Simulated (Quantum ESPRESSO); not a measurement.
## Strain and the band edges of KBr

Wanted: volume and shear deformation potentials of KBr, with elastic constants from the same runs. The cell was relaxed beforehand at this level; its volume lies 15.2 % under that of the starting entry.

Main program and level: Quantum ESPRESSO 7.5; DFT LDA, scalar-relativistic, plane waves, PseudoDojo norm-conserving pseudopotentials.

### Step 1. The structure

Symmetry: Pm-3m, No. 221, cubic system. Conventional cell: a = 3.827 Å, b = 3.827 Å, c = 3.827 Å, α = 90.00°, β = 90.00°, γ = 90.00°. K has 8 Br at 3.31 Å nearest. Nearest to Br lie 8 K at 3.31 Å. Farther neighbours and most contacts between anions are not listed.

Structure file:

```cif
data_structure
_symmetry_space_group_name_H-M 'Pm-3m'
_symmetry_Int_Tables_number 221
_cell_length_a 3.8273
_cell_length_b 3.8273
_cell_length_c 3.8273
_cell_angle_alpha 90.000
_cell_angle_beta 90.000
_cell_angle_gamma 90.000
_cell_volume 56.06
loop_
_atom_site_label
_atom_site_type_symbol
_atom_site_symmetry_multiplicity
_atom_site_Wyckoff_symbol
_atom_site_fract_x
_atom_site_fract_y
_atom_site_fract_z
_atom_site_occupancy
K1 K 1 a 0.00000 0.00000 0.00000 1
Br1 Br 1 b 0.50000 0.50000 0.50000 1
```

### Step 2. Ground state

The self-consistent density of the unstrained cell, on which its band runs build.

scf.in reads:

```
&CONTROL
  calculation = 'scf'
  prefix      = 'x'
  outdir      = './tmp'
  pseudo_dir  = './pseudo'
  tprnfor     = .true.
  tstress     = .true.
/
&SYSTEM
  ibrav       = 0
  nat         = 2
  ntyp        = 2
  ecutwfc     = 72.0
  occupations = 'fixed'
  nbnd        = 10
/
&ELECTRONS
  conv_thr         = 1.0d-12
  mixing_beta      = 0.7
  electron_maxstep = 100
/
ATOMIC_SPECIES
 K      39.0983  K.upf
 Br     79.9040  Br.upf
CELL_PARAMETERS angstrom
     3.827325953    0.000000000    0.000000000
     0.000000000    3.827325953    0.000000000
     0.000000000    0.000000000    3.827325953
ATOMIC_POSITIONS crystal
 K      0.000000000   0.000000000   0.000000000
 Br     0.500000000   0.500000000   0.500000000
K_POINTS automatic
 6 6 6 0 0 0
```

On the command line:

```console
> OMP_NUM_THREADS=1 mpirun -n 4 pw.x -nk 4 -in scf.in > scf.out
```

What it wrote:

```text
Program PWSCF v.7.5

     This program is part of the open-source Quantum ESPRESSO suite
     for quantum simulation of materials; please cite
         "P. Giannozzi et al., J. Phys.:Condens. Matter 21 395502 (2009);
         "P. Giannozzi et al., J. Phys.:Condens. Matter 29 465901 (2017);
         "P. Giannozzi et al., J. Chem. Phys. 152 154105 (2020);
     in publications or presentations arising from this work. More details at

     Message from routine setup:
[...]
Total force =     0.000000     Total SCF correction =     0.000000

     Computing stress (Cartesian axis) and pressure

          total   stress  (Ry/bohr**3)                   (kbar)     P=       -0.06
  -0.00000040   0.00000000   0.00000000           -0.06        0.00        0.00
   0.00000000  -0.00000040   0.00000000            0.00       -0.06        0.00
   0.00000000   0.00000000  -0.00000040            0.00        0.00       -0.06

     Writing all to output data dir ./tmp/x.save/ :
     XML data file, charge density, pseudopotentials, collected wavefunctions

   JOB DONE.
[key lines of the parts left out:]
!    total energy              =     -91.66229505 Ry
convergence has been achieved in  10 iterations
```

It took 4.3 s on 4 MPI ranks of Arm Neoverse V1, shared host; peak memory 0.08 GiB.

Numbers from this step:

```yaml
free_energy: -1247.1291 eV
energy_per_atom: -623.5645 eV
volume_per_atom: 28.03 Å³
pressure: -0.006000 GPa
gap_on_the_ground_state_mesh: 4.034 eV
```

At this level the gap is 4.03 eV on the k-mesh of the self-consistent run, which can miss the band edges.

### Step 3. Effective masses

The curvature is taken from levels at small steps around each extremum, in 13 directions and at two step lengths.

bands.in reads:

```
&CONTROL
  verbosity = 'high'
  calculation = 'bands'
  prefix      = 'x'
  outdir      = './tmp'
  pseudo_dir  = './pseudo'
/
&SYSTEM
  nbnd = 16
  ibrav       = 0
  nat         = 2
  ntyp        = 2
  ecutwfc     = 72.0
  occupations = 'fixed'
/
&ELECTRONS
  diago_full_acc = .true.
  diago_thr_init = 1.0d-9
  conv_thr         = 1.0d-12
  mixing_beta      = 0.7
  electron_maxstep = 100
/
ATOMIC_SPECIES
 K      39.0983  K.upf
 Br     79.9040  Br.upf
CELL_PARAMETERS angstrom
     3.827325953    0.000000000    0.000000000
     0.000000000    3.827325953    0.000000000
     0.000000000    0.000000000    3.827325953
ATOMIC_POSITIONS crystal
 K      0.000000000   0.000000000   0.000000000
 Br     0.500000000   0.500000000   0.500000000
K_POINTS crystal
 212
   0.000000000  0.000000000  0.000000000 1
   0.004873103  0.000000000  0.000000000 1
   0.000000000  0.004873103  0.000000000 1
   0.000000000  0.000000000  0.004873103 1
   0.003445804  0.003445804  0.000000000 1
   0.003445804 -0.003445804  0.000000000 1
   0.003445804  0.000000000  0.003445804 1
   0.003445804  0.000000000 -0.003445804 1
      [... 204 more points cut here ...]
```

On the command line:

```console
> OMP_NUM_THREADS=1 mpirun -n 4 pw.x -nk 4 -in bands.in > bands.out
```

What it wrote:

```text
[banner, memory and clock lines left out]
Program PWSCF v.7.5

     Atomic positions and unit cell read from directory:
     ./tmp/x.save/

     Message from routine setup:
     using ibrav=0 with symmetry is DISCOURAGED, use correct ibrav instead

     G-vector sticks info

     bravais-lattice index     =            0
     lattice parameter (alat)  =       7.2326  a.u.
     unit-cell volume          =     378.3406 (a.u.)^3
     number of atoms/cell      =            2
     number of atomic types    =            2
     number of electrons       =        16.00
[...]
k = 0.0049 0.0000 0.0000 (  3887 PWs)   bands (ev):

   -24.6318  -9.7130  -8.2322  -8.2322  -8.2322   3.1959   3.1967   3.1967
[...]
k = 0.0000 0.0049 0.0000 (  3887 PWs)   bands (ev):

[...]
k = 0.0000 0.0000 0.0049 (  3887 PWs)   bands (ev):

[...]
[... levels at further points cut ...]
          k = 0.0106-0.0106-0.0106 (  3887 PWs)   bands (ev):

   -24.6318  -9.7135  -8.2325  -8.2325  -8.2309   3.1900   3.1942   3.1942
     7.5641   8.8494   8.8494  13.3111  13.3111  13.3203  16.2377  16.2377

     XML data file, pseudopotentials, collected wavefunctions
```

The job ended after 34 s (4 MPI ranks; peak memory 0.08 GiB).

Numbers from this step:

| Quantity | Value |
| --- | --- |
| gap | 4.034 eV |
| least direct gap at the extrema | 4.356 eV |

Principal masses from central differences at 0.008 and 0.03 1/Å; none where several bands meet, where no mass tensor could be fitted or where the gap at the point is too small for a parabola; 0.04 and 0.08 1/Å away from Γ, extrapolated to zero step, since the plane-wave count jumps with k. Band extrema:

```
      band  point  k1    k2    k3  valleys in the zone  degeneracy  E - E_VBM (eV)  direct gap there (eV)  m1 (m_e)  m2 (m_e)  m3 (m_e)  DOS mass of one valley (m_e)  conductivity mass (m_e)  non-parabolicity (1/eV)
conduction      Γ   0     0     0                    1           1           4.034                  4.356     0.301     0.301     0.301                         0.301                    0.301                        -
conduction      M   0  -0.5  -0.5                    3           1           4.893                  4.893     0.486     0.486     0.566                         0.512                     0.51                        -
   valence      M   0  -0.5  -0.5                    3           1               0                  4.893     0.377      2.73      2.73                          1.41                    0.885                        -
   valence      Γ   0     0     0                    1           3         -0.3226                  4.356         -         -         -                             -                        -                        -
```

The refined gap is 4.034 eV, within a few meV of the value on the ground-state mesh.

### Step 4. Ground state of the strained cell: uniform, +1 %

Uniform scaling of the cell gives the volume potentials and the stiffness against it.

The cell differs from the one that the last finished run ended in (a 3.827 → 3.866 Å, b 3.827 → 3.866 Å, c 3.827 → 3.866 Å).

Changes to scf.in since step 2:

```diff
@@ -17,3 +17,3 @@
 &ELECTRONS
-  conv_thr         = 1.0d-12
+  conv_thr         = 1.0d-10
   mixing_beta      = 0.7
@@ -25,5 +25,5 @@
 CELL_PARAMETERS angstrom
-     3.827325953    0.000000000    0.000000000
-     0.000000000    3.827325953    0.000000000
-     0.000000000    0.000000000    3.827325953
+     3.865599213    0.000000000    0.000000000
+     0.000000000    3.865599213    0.000000000
+     0.000000000    0.000000000    3.865599213
 ATOMIC_POSITIONS crystal
@@ -32,2 +32,2 @@
 K_POINTS automatic
- 6 6 6 0 0 0
+ 4 4 4 0 0 0
```

On the command line:

```console
> OMP_NUM_THREADS=1 mpirun -n 4 pw.x -nk 4 -in scf.in > scf.out
```

What it wrote:

```text
[banner, memory and clock lines left out]
Program PWSCF v.7.5

     Message from routine setup:
     using ibrav=0 with symmetry is DISCOURAGED, use correct ibrav instead

     G-vector sticks info

     bravais-lattice index     =            0
     lattice parameter (alat)  =       7.3049  a.u.
     unit-cell volume          =     389.8047 (a.u.)^3
     number of atoms/cell      =            2
     number of atomic types    =            2
     number of electrons       =        16.00
[...]
atom    2 type  2   force =     0.00000000    0.00000000    0.00000000

     Total force =     0.000000     Total SCF correction =     0.000000

     Computing stress (Cartesian axis) and pressure

          total   stress  (Ry/bohr**3)                   (kbar)     P=       -6.12
  -0.00004160   0.00000000   0.00000000           -6.12        0.00        0.00
   0.00000000  -0.00004160   0.00000000            0.00       -6.12        0.00
   0.00000000   0.00000000  -0.00004160            0.00        0.00       -6.12

     XML data file, charge density, pseudopotentials, collected wavefunctions
[key lines of the parts left out:]
!    total energy              =     -91.66147789 Ry
convergence has been achieved in   9 iterations
```

Wall time 2.8 s (4 MPI ranks); peak memory 0.29 GiB.

A gap read on the k-mesh alone can miss the band edges.

### Step 5. Strained cell: uniform, +1 %

The levels at the band extrema in this cell.

bands.in reads:

```
&CONTROL
  verbosity = 'high'
  calculation = 'bands'
  prefix      = 'x'
  outdir      = './tmp'
  pseudo_dir  = './pseudo'
/
&SYSTEM
  nbnd = 14
  ibrav       = 0
  nat         = 2
  ntyp        = 2
  ecutwfc     = 72.0
  occupations = 'fixed'
/
&ELECTRONS
  diago_full_acc = .true.
  diago_thr_init = 1.0d-9
  conv_thr         = 1.0d-10
  mixing_beta      = 0.7
  electron_maxstep = 100
/
ATOMIC_SPECIES
 K      39.0983  K.upf
 Br     79.9040  Br.upf
CELL_PARAMETERS angstrom
     3.865599213    0.000000000    0.000000000
     0.000000000    3.865599213    0.000000000
     0.000000000    0.000000000    3.865599213
ATOMIC_POSITIONS crystal
 K      0.000000000   0.000000000   0.000000000
 Br     0.500000000   0.500000000   0.500000000
K_POINTS crystal
 4
   0.000000000  0.000000000  0.000000000 1
   0.000000000  0.500000000  0.500000000 1
   0.500000000  0.000000000  0.500000000 1
   0.500000000  0.500000000  0.000000000 1
```

On the command line:

```console
> OMP_NUM_THREADS=1 mpirun -n 4 pw.x -nk 4 -in bands.in > bands.out
```

What it wrote:

```text
[banner, memory and clock lines left out]
Program PWSCF v.7.5

     Atomic positions and unit cell read from directory:
     ./tmp/x.save/

     Message from routine setup:
     using ibrav=0 with symmetry is DISCOURAGED, use correct ibrav instead

     G-vector sticks info

     bravais-lattice index     =            0
     lattice parameter (alat)  =       7.3049  a.u.
     unit-cell volume          =     389.8047 (a.u.)^3
     number of atoms/cell      =            2
     number of atomic types    =            2
     number of electrons       =        16.00
[...]
7.1517   8.6159   8.6159  12.9746  12.9746  12.9746

          k = 0.0000 0.5000 0.5000 (  4012 PWs)   bands (ev):

   -24.9051  -9.5671  -8.7876  -8.7876  -8.4871   1.5443   1.5443   3.2396
     8.1355   9.5751  11.1309  11.1309  14.1030  14.1030

          k = 0.5000 0.0000 0.5000 (  4012 PWs)   bands (ev):

   -24.9051  -9.5671  -8.7876  -8.7876  -8.4871   1.5443   1.5443   3.2396
     8.1355   9.5751  11.1309  11.1309  14.1030  14.1030

          k = 0.5000 0.5000 0.0000 (  4012 PWs)   bands (ev):

   -24.9051  -9.5671  -8.7876  -8.7876  -8.4871   1.5443   1.5443   3.2396
     8.1355   9.5751  11.1309  11.1309  14.1030  14.1030

     XML data file, pseudopotentials, collected wavefunctions
```

Elapsed: 1.4 s, on 4 MPI ranks; peak memory 0.29 GiB.

From the highest filled level of the list; bands 1 to 8 are filled. Levels at the listed points:

| k1 | k2 | k3 | band 6 (eV) | band 7 (eV) | band 8 (eV) | band 9 (eV) | band 10 (eV) | band 11 (eV) |
| --- | --- | --- | --- | --- | --- | --- | --- | --- |
| 0 | 0 | 0 | -0.3133 | -0.3133 | -0.3133 | 3.912 | 5.376 | 5.376 |
| 0 | 0.5 | 0.5 | -1.695 | -1.695 | 0 | 4.896 | 6.335 | 7.891 |
| 0.5 | 0 | 0.5 | -1.695 | -1.695 | 0 | 4.896 | 6.335 | 7.891 |
| 0.5 | 0.5 | 0 | -1.695 | -1.695 | 0 | 4.896 | 6.335 | 7.891 |

### Step 6. Ground state of the strained cell: uniform, -1 %

The same strain reversed: the difference of the two runs gives the linear term.

The cell differs from the one that the last finished run ended in (a 3.866 → 3.789 Å, b 3.866 → 3.789 Å, c 3.866 → 3.789 Å).

Changes to scf.in since step 4:

```diff
@@ -25,5 +25,5 @@
 CELL_PARAMETERS angstrom
-     3.865599213    0.000000000    0.000000000
-     0.000000000    3.865599213    0.000000000
-     0.000000000    0.000000000    3.865599213
+     3.789052693    0.000000000    0.000000000
+     0.000000000    3.789052693    0.000000000
+     0.000000000    0.000000000    3.789052693
 ATOMIC_POSITIONS crystal
```

On the command line:

```console
> OMP_NUM_THREADS=1 mpirun -n 4 pw.x -nk 4 -in scf.in > scf.out
```

What it wrote:

```text
[banner, memory and clock lines left out]
Program PWSCF v.7.5

     Message from routine setup:
     using ibrav=0 with symmetry is DISCOURAGED, use correct ibrav instead

     G-vector sticks info

     bravais-lattice index     =            0
     lattice parameter (alat)  =       7.1603  a.u.
     unit-cell volume          =     367.1035 (a.u.)^3
     number of atoms/cell      =            2
     number of atomic types    =            2
     number of electrons       =        16.00
[...]
atom    2 type  2   force =     0.00000000    0.00000000    0.00000000

     Total force =     0.000000     Total SCF correction =     0.000000

     Computing stress (Cartesian axis) and pressure

          total   stress  (Ry/bohr**3)                   (kbar)     P=        8.62
   0.00005857   0.00000000   0.00000000            8.62        0.00        0.00
   0.00000000   0.00005857   0.00000000            0.00        8.62        0.00
   0.00000000   0.00000000   0.00005857            0.00        0.00        8.62

     XML data file, charge density, pseudopotentials, collected wavefunctions
[key lines of the parts left out:]
!    total energy              =     -91.66134245 Ry
convergence has been achieved in   9 iterations
```

The job ended after 2.7 s (4 MPI ranks; peak memory 0.29 GiB; 11 s of CPU time).

The run ends at a pressure of 0.86 GPa.

### Step 7. Strained cell: uniform, -1 %

Changes to bands.in since step 5:

```diff
@@ -26,5 +26,5 @@
 CELL_PARAMETERS angstrom
-     3.865599213    0.000000000    0.000000000
-     0.000000000    3.865599213    0.000000000
-     0.000000000    0.000000000    3.865599213
+     3.789052693    0.000000000    0.000000000
+     0.000000000    3.789052693    0.000000000
+     0.000000000    0.000000000    3.789052693
 ATOMIC_POSITIONS crystal
```

On the command line:

```console
> OMP_NUM_THREADS=1 mpirun -n 4 pw.x -nk 4 -in bands.in > bands.out
```

What it wrote:

```text
[banner, memory and clock lines left out]
Program PWSCF v.7.5

     Atomic positions and unit cell read from directory:
     ./tmp/x.save/

     Message from routine setup:
     using ibrav=0 with symmetry is DISCOURAGED, use correct ibrav instead

     G-vector sticks info

     bravais-lattice index     =            0
     lattice parameter (alat)  =       7.1603  a.u.
     unit-cell volume          =     367.1035 (a.u.)^3
     number of atoms/cell      =            2
     number of atomic types    =            2
     number of electrons       =        16.00
[...]
7.9790   9.0784   9.0784  13.6627  13.6627  13.6627

          k = 0.0000 0.5000 0.5000 (  3836 PWs)   bands (ev):

   -24.2674  -9.0813  -8.2053  -8.2053  -7.8381   2.0044   2.0044   3.8281
     8.6985  10.1993  11.7137  11.7137  15.1496  15.1496

          k = 0.5000 0.0000 0.5000 (  3836 PWs)   bands (ev):

   -24.2674  -9.0813  -8.2053  -8.2053  -7.8381   2.0044   2.0044   3.8281
     8.6985  10.1993  11.7137  11.7137  15.1496  15.1496

          k = 0.5000 0.5000 0.0000 (  3836 PWs)   bands (ev):

   -24.2674  -9.0813  -8.2053  -8.2053  -7.8381   2.0044   2.0044   3.8281
     8.6985  10.1993  11.7137  11.7137  15.1496  15.1496

     XML data file, pseudopotentials, collected wavefunctions
```

The job ended after 1.2 s (4 MPI ranks; peak memory 0.29 GiB).

From the highest filled level of the list; bands 1 to 8 are filled. Levels at the listed points:

```csv
k1,k2,k3,band 6 (eV),band 7 (eV),band 8 (eV),band 9 (eV),band 10 (eV),band 11 (eV)
0,0,0,-0.3327,-0.3327,-0.3327,4.151,5.25,5.25
0,0.5,0.5,-1.824,-1.824,0,4.87,6.371,7.886
0.5,0,0.5,-1.824,-1.824,0,4.87,6.371,7.886
0.5,0.5,0,-1.824,-1.824,0,4.87,6.371,7.886
```

### Step 8. Ground state of the strained cell: along z, +1 %

A stretch along z lowers the symmetry: it can split degenerate edges and shift valleys on the z axis against those on x and y.

The cell differs from the one that the last finished run ended in (a 3.789 → 3.827 Å, b 3.789 → 3.827 Å, c 3.789 → 3.866 Å).

Changes to scf.in since step 6:

```diff
@@ -25,5 +25,5 @@
 CELL_PARAMETERS angstrom
-     3.789052693    0.000000000    0.000000000
-     0.000000000    3.789052693    0.000000000
-     0.000000000    0.000000000    3.789052693
+     3.827325953    0.000000000    0.000000000
+     0.000000000    3.827325953    0.000000000
+     0.000000000    0.000000000    3.865599213
 ATOMIC_POSITIONS crystal
```

On the command line:

```console
> OMP_NUM_THREADS=1 mpirun -n 4 pw.x -nk 4 -in scf.in > scf.out
```

What it wrote:

```text
[banner, memory and clock lines left out]
Program PWSCF v.7.5

     Message from routine setup:
     using ibrav=0 with symmetry is DISCOURAGED, use correct ibrav instead

     G-vector sticks info

     bravais-lattice index     =            0
     lattice parameter (alat)  =       7.2326  a.u.
     unit-cell volume          =     382.1240 (a.u.)^3
     number of atoms/cell      =            2
     number of atomic types    =            2
     number of electrons       =        16.00
[...]
atom    2 type  2   force =     0.00000000    0.00000000    0.00000000

     Total force =     0.000000     Total SCF correction =     0.000000

     Computing stress (Cartesian axis) and pressure

          total   stress  (Ry/bohr**3)                   (kbar)     P=       -1.70
  -0.00000165   0.00000000   0.00000000           -0.24        0.00        0.00
   0.00000000  -0.00000165   0.00000000            0.00       -0.24        0.00
   0.00000000   0.00000000  -0.00003140            0.00        0.00       -4.62

     XML data file, charge density, pseudopotentials, collected wavefunctions
[key lines of the parts left out:]
!    total energy              =     -91.66164323 Ry
convergence has been achieved in   9 iterations
```

Wall time 3.9 s (4 MPI ranks); peak memory 0.29 GiB; 15 s of CPU time.

The run ends at a pressure of -0.17 GPa.

(Continued in part 2 of 2.)

[Launcher and loader lines and one remark on files are left out of these logs.]

[Logs are printed without paths, hosts, clocks, repeated set-up lines and the standing remarks that a program may print on its own settings, such as how far it seeks lower states.]

[Hosts, paths, dates, database ids (printed as entryN), source tags and the programs' standing remarks are cut or masked in the printed files.]
